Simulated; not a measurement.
# Magnetic state of SrFe2As2 from several starts, part 2 of 2

A self-consistent run ends on one state, which hangs on the start. Several orders of SrFe2As2 are therefore started and their energies compared.

Plane-wave spin-polarised DFT; first run at PBEsol; each input names its own settings.

So far, largest site moment (μB): step 2 (order 1, typed as ferro ++) 0.609; step 3 (start 2: antiferro +−) 1.67; step 4 (start 3: antiferro q=(1/2,1/2,1/2) +−−+) 1.62.

In doubt: couplings from runs with rigid moments are approximate, which bears on exchange couplings and what follows from them.

**5. Order 4, typed as antiferro q=(0,0,1/2) +−−+**

Level of this step: PBEsol; plane-wave spin-polarised DFT, collinear, PAW, self-consistent single point; PAW set soft_1.

A self-consistent run from these starting moments shows which magnetic state they lead to.

This order needs a doubled cell of 10 atoms.

This run holds the same structure in another cell (a 13.553 → 6.776 Å, b 12.364 → 6.776 Å, c 3.924 → 13.553 Å, α 90.0 → 146.3°, β 73.2 → 146.3°, γ 24.2 → 48.3°).

Input file input.yaml:

```yaml
crystal:
  lattice:
    - [-1.96215, 1.96215, 6.1822]
    - [1.96215, -1.96215, 6.1822]
    - [3.9243, 3.9243, -12.3644]
  atoms:
    - { symbol: Sr, position: [0.0, 0.0, 0.0] }
    - { symbol: Sr, position: [0.0, 0.0, 0.5] }
    - { symbol: Fe, position: [0.25, 0.75, 0.25], spin: 2.8 }
    - { symbol: Fe, position: [0.25, 0.75, 0.75], spin: -2.8 }
    - { symbol: Fe, position: [0.75, 0.25, 0.25], spin: -2.8 }
    - { symbol: Fe, position: [0.75, 0.25, 0.75], spin: 2.8 }
    - { symbol: As, position: [0.36, 0.36, 0.0] }
    - { symbol: As, position: [0.36, 0.36, 0.5] }
    - { symbol: As, position: [0.64, 0.64, 0.0] }
    - { symbol: As, position: [0.64, 0.64, 0.5] }
magnetization:
  spin_polarized: true
kpoints:
  mp_grid: { grid: [14, 14, 7] }
hamiltonian:
  xc: pbesol
  pseudopotentials: { kind: paw, paw: { folder: soft_1 }, xc_functional: pbe }
scf:
  occupations: { method: fermi_dirac, width: 0.1 }
  lower_state_search: "off"
checkpoint:
  write: ground.run
  compress: false
  write_wavefunctions: false
  write_every: 100000
```

Started as:

```
dft run input.yaml --threads 4 --pin off --max-ram 8192MiB --backend cpu --events-out ev --progress --plain --runs-dir out
```

Numbers of over 12 decimals in the logs are rounded to 6 here.

The log of the run:

```text
[...]
Crystal: 10 atoms, lattice volume = 190.413 Å³
Basis set: ecut = 420 eV, 3763 PW (Γ), FFT grids on a1+a2+a3, a2, −a1+a2
Bands: 94, of which v1, the nominal top of the filled ones, is band 72 counted from 1 (71 counted from 0)
Symmetry: 8 space group operations
[...]
k-points: 228 of 1372
[...]
Starting moments: Σ|m| = 11.2 μB on 4 of 10 sites
[...]
Free energy (F): -44037.740670 eV
[...]
Internal energy: -44037.575620 eV  (E = F + TS)
E sigma→0 (E₀):  -44037.658145 eV
Entropy (-TS):   -0.165050 eV (-16.505 meV/atom)
Fermi energy:    12.059271 eV
[...]
[key lines of the parts left out:]
SCF converged after 17 iterations
Magnetization: 0.0000 μB (72.0000 up, 72.0000 down)
```

The job ended after 1.8 min (4 threads of Arm Neoverse V1, shared host; peak memory 3.9 GiB; 7 min of CPU time).

The run ends antiferromagnetic, with moments up to 1.89 μB, 42.8 meV an atom below the first run in free energy.

**6. Start 5: antiferro q=(0,0,1/2) +−+−**

The cell is doubled to 10 atoms to hold this order.

input.yaml, as its differences from that of step 5:

```diff
@@ -10,4 +10,4 @@
     - { symbol: Fe, position: [0.25, 0.75, 0.75], spin: -2.8 }
-    - { symbol: Fe, position: [0.75, 0.25, 0.25], spin: -2.8 }
-    - { symbol: Fe, position: [0.75, 0.25, 0.75], spin: 2.8 }
+    - { symbol: Fe, position: [0.75, 0.25, 0.25], spin: 2.8 }
+    - { symbol: Fe, position: [0.75, 0.25, 0.75], spin: -2.8 }
     - { symbol: As, position: [0.36, 0.36, 0.0] }
```

The log of the run:

```text
[...]
Crystal: 10 atoms, lattice volume = 190.413 Å³
Basis set: ecut = 420 eV, 3763 PW (Γ), FFT grids on a1+a2+a3, a2, −a1+a2
Bands: 94, of which v1, the nominal top of the filled ones, is band 72 counted from 1 (71 counted from 0)
Symmetry: 8 space group operations
[...]
k-points: 228 of 1372
[...]
Starting moments: Σ|m| = 11.2 μB on 4 of 10 sites
[...]
Free energy (F): -44037.702586 eV
[...]
Internal energy: -44037.517768 eV  (E = F + TS)
E sigma→0 (E₀):  -44037.610177 eV
Entropy (-TS):   -0.184819 eV (-18.482 meV/atom)
Fermi energy:    12.057058 eV
[...]
[key lines of the parts left out:]
SCF converged after 19 iterations
Magnetization: 0.0000 μB (72.0000 up, 72.0000 down)
```

Wall time 2.6 min (4 threads); peak memory 3.9 GiB; 10 min of CPU time.

The run ends antiferromagnetic, with moments up to 1.86 μB, 39.0 meV an atom below the first run in free energy.

**7. Energies of the orders**

Lowest of the starts tried; no proof of the ground state. Ranking, by row:

| typed order | final state | order kept | energy over the lowest (meV an atom) | energy (meV a magnetic atom) | largest moment (μB) | net moment (μB a cell) | atoms |
| --- | --- | --- | --- | --- | --- | --- | --- |
| antiferro q=(0,0,1/2) +--+ | antiferromagnetic | yes | 0 | 0 | 1.893 | 0 | 10 |
| antiferro q=(0,0,1/2) +-+- | antiferromagnetic | yes | 3.808 | 9.521 | 1.857 | 0 | 10 |
| antiferro +- | antiferromagnetic | yes | 23.38 | 58.46 | 1.672 | 0 | 5 |
| antiferro q=(1/2,1/2,1/2) +--+ | antiferromagnetic | yes | 28.2 | 70.51 | 1.615 | 0 | 10 |
| ferro ++ | ferromagnetic | yes | 42.84 | 107.1 | 0.609 | 1.178 | 5 |

**8. Check by the couplings**

Couplings from a run on the lowest state (rigid moments), the nearest shells, then any above a tenth of the largest J:

```csv
pair,distance (Å),mean J (meV),range within the shell (meV)
Fe–Fe,2.77,-10.4,21
Fe–Fe,3.92,-10.3,0
Fe–Fe,5.55,-1.79,1.9
Fe–Fe,6.18,-1.69,0
Fe–Fe,6.20,1.01,1.5
Fe–Fe,6.78,0.0504,0.49
Fe–Fe,7.32,-0.0663,0.29
Fe–Fe,7.85,0.379,0
```

With E = −Σ J e·e over ordered pairs, summed pair by pair out to 10.01 Å, the orders cost (meV a magnetic atom):

```csv
typed order,self-consistent,from the couplings
"antiferro q=(0,0,1/2) +--+",0.0,0.0
"antiferro q=(0,0,1/2) +-+-",9.5,100.5
antiferro +-,58.5,93.9
"antiferro q=(1/2,1/2,1/2) +--+",70.5,100.3
ferro ++,107.1,168.4
```

**9. Outcome**

```
lowest state found                : antiferromagnetic (typed antiferro q=(0,0,1/2) +−−+)
largest site moment in that state : 1.89 μB
net moment a cell in that state   : 0 μB
next state                        : antiferromagnetic, 9.52 meV a magnetic atom higher
```

In words: Of the runs that finished, the antiferromagnetic state from the start «antiferro q=(0,0,1/2) +−−+» lies lowest, with moments up to 1.89 μB, 9.5 meV a magnetic atom below the next, another antiferromagnetic state. The couplings rank the orders otherwise than the self-consistent runs; why was not tested. These are free energies at a smearing of 0.1 eV; extrapolated to zero width the step to the next state is 12.0 meV a magnetic atom.

**Limits.** Only free energies at a smearing of 0.1 eV are compared; with states at the Fermi level the differences shift at zero width. Only 5 distinct collinear end states were compared; further patterns, canted and longer-period orders are not in the ranking. The cell is a database entry; whether it is the phase that this substance takes at low temperature was not checked, so the results belong to this structure alone. The program's own search for lower states was off in the run that this rests on.

[Logs and program files are shortened in this print: banners, set-up blocks, solver, clock and traceback lines can be left out without a mark of their own.]

[Logs are printed without paths, hosts, clocks, repeated set-up lines and the standing remarks that a program may print on its own settings, such as how far it seeks lower states.]

[Hosts, paths, dates, database ids (printed as entryN), source tags and the programs' standing remarks are cut or masked in the printed files.]

[Where a cell is said to come from a database of computed structures, the database is the Materials Project.]
